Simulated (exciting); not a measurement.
Lu2SeO2, space group P-3m1, Se K edge of atom 3, with 6 Lu at 2.90 Å, 6 O at 3.29 Å and 6 Se at 3.72 Å (18-fold, site symmetry -3m); the tensor is averaged over the atoms equivalent by symmetry. Method: exciting, all-electron LAPW+lo, LDA, exchange and screened direct term (singlet BSE), 4×4×2 shifted k points, 38 conduction bands, |G+q| up to 3 bohr⁻¹, full RPA screening with nempty = 65, Lorentzian half width 1.17 eV.

```
Lu Se O
1.0
     3.71608    0.00000    0.00000
    -1.85804    3.21822    0.00000
     0.00000    0.00000    6.64684
Lu Se O
2 1 2
Cartesian
  1.8580 1.0727 4.6980
  0.0000 2.1455 1.9489
  0.0000 0.0000 0.0000
  1.8580 1.0727 2.4919
  0.0000 2.1455 4.1550
```

Energy from the Kohn–Sham onset, core level to the lowest empty state found on the meshes used; scaled to the maximum of the polarisation mean:

| E (eV) | curve 1 | curve 2 |
| --- | --- | --- |
| -7.0 | 0.02 | 0.02 |
| -6.5 | 0.02 | 0.03 |
| -6.0 | 0.03 | 0.03 |
| -5.5 | 0.03 | 0.03 |
| -5.0 | 0.03 | 0.04 |
| -4.5 | 0.04 | 0.04 |
| -4.0 | 0.04 | 0.05 |
| -3.5 | 0.05 | 0.05 |
| -3.0 | 0.05 | 0.06 |
| -2.5 | 0.06 | 0.07 |
| -2.0 | 0.08 | 0.09 |
| -1.5 | 0.09 | 0.11 |
| -1.0 | 0.12 | 0.14 |
| -0.5 | 0.15 | 0.19 |
| 0.0 | 0.20 | 0.25 |
| 0.5 | 0.27 | 0.31 |
| 1.0 | 0.37 | 0.37 |
| 1.5 | 0.48 | 0.44 |
| 2.0 | 0.57 | 0.51 |
| 2.5 | 0.63 | 0.57 |
| 3.0 | 0.67 | 0.66 |
| 3.5 | 0.71 | 0.81 |
| 4.0 | 0.75 | 1.03 |
| 4.5 | 0.82 | 1.25 |
| 5.0 | 0.86 | 1.26 |
| 5.5 | 0.79 | 1.06 |
| 6.0 | 0.70 | 0.84 |
| 6.5 | 0.64 | 0.67 |
| 7.0 | 0.61 | 0.54 |
| 7.5 | 0.58 | 0.45 |
| 8.0 | 0.53 | 0.40 |
| 8.5 | 0.48 | 0.36 |
| 9.0 | 0.42 | 0.34 |
| 9.5 | 0.37 | 0.31 |
| 10.0 | 0.34 | 0.27 |
| 10.5 | 0.32 | 0.25 |
| 11.0 | 0.31 | 0.26 |
| 11.5 | 0.31 | 0.28 |
| 12.0 | 0.29 | 0.29 |
| 12.5 | 0.28 | 0.28 |
| 13.0 | 0.26 | 0.26 |
| 13.5 | 0.25 | 0.24 |
| 14.0 | 0.25 | 0.24 |
| 14.5 | 0.23 | 0.24 |
| 15.0 | 0.22 | 0.24 |
| 15.5 | 0.22 | 0.25 |
| 16.0 | 0.22 | 0.25 |
| 16.5 | 0.23 | 0.25 |
| 17.0 | 0.24 | 0.25 |
| 17.5 | 0.25 | 0.24 |
| 18.0 | 0.26 | 0.24 |
| 18.5 | 0.27 | 0.24 |
| 19.0 | 0.28 | 0.25 |
| 19.5 | 0.28 | 0.23 |
| 20.0 | 0.27 | 0.21 |
| 20.5 | 0.25 | 0.18 |
| 21.0 | 0.22 | 0.16 |
| 21.5 | 0.21 | 0.15 |
| 22.0 | 0.20 | 0.14 |

Question: The curves are the diagonal elements of Im ε for ε ∥ c and ⊥ c. Which is which?

Curve 1: ε ⊥ c, maxima 4.9 eV (0.86) and 19.4 eV (0.28). Curve 2: ε ∥ c, maxima 4.7 eV (1.29), 12.1 eV (0.29) and 16.5 eV (0.25). A K edge probes the empty p states along ε, which follow the bonds' lengths and directions.

Measured cost of this study's runs, whether or not they are used above (exciting, LDA, LAPW, Lu2SeO2, 5 atoms), all on 4 MPI ranks of Intel Xeon at 2.70GHz, shared host:

| run | k-mesh | empty bands | runs | wall time |
| --- | --- | --- | --- | --- |
| SCF | 5×5×2 | – | 2 | 63 to 76 s each |
| core-level BSE | 4×4×2 | 38 | 1 | 16 min |

Each time is that of one step. Some steps read the files of earlier runs, which need not all be listed here.

[Banner, clock and machine lines of the logs are left out without a mark of their own.]

[Logs are printed without paths, hosts, clocks, repeated set-up lines and the standing remarks that a program may print on its own settings, such as how far it seeks lower states.]

[Hosts, paths, dates, database ids (printed as entryN), source tags and the programs' standing remarks are cut or masked in the printed files.]
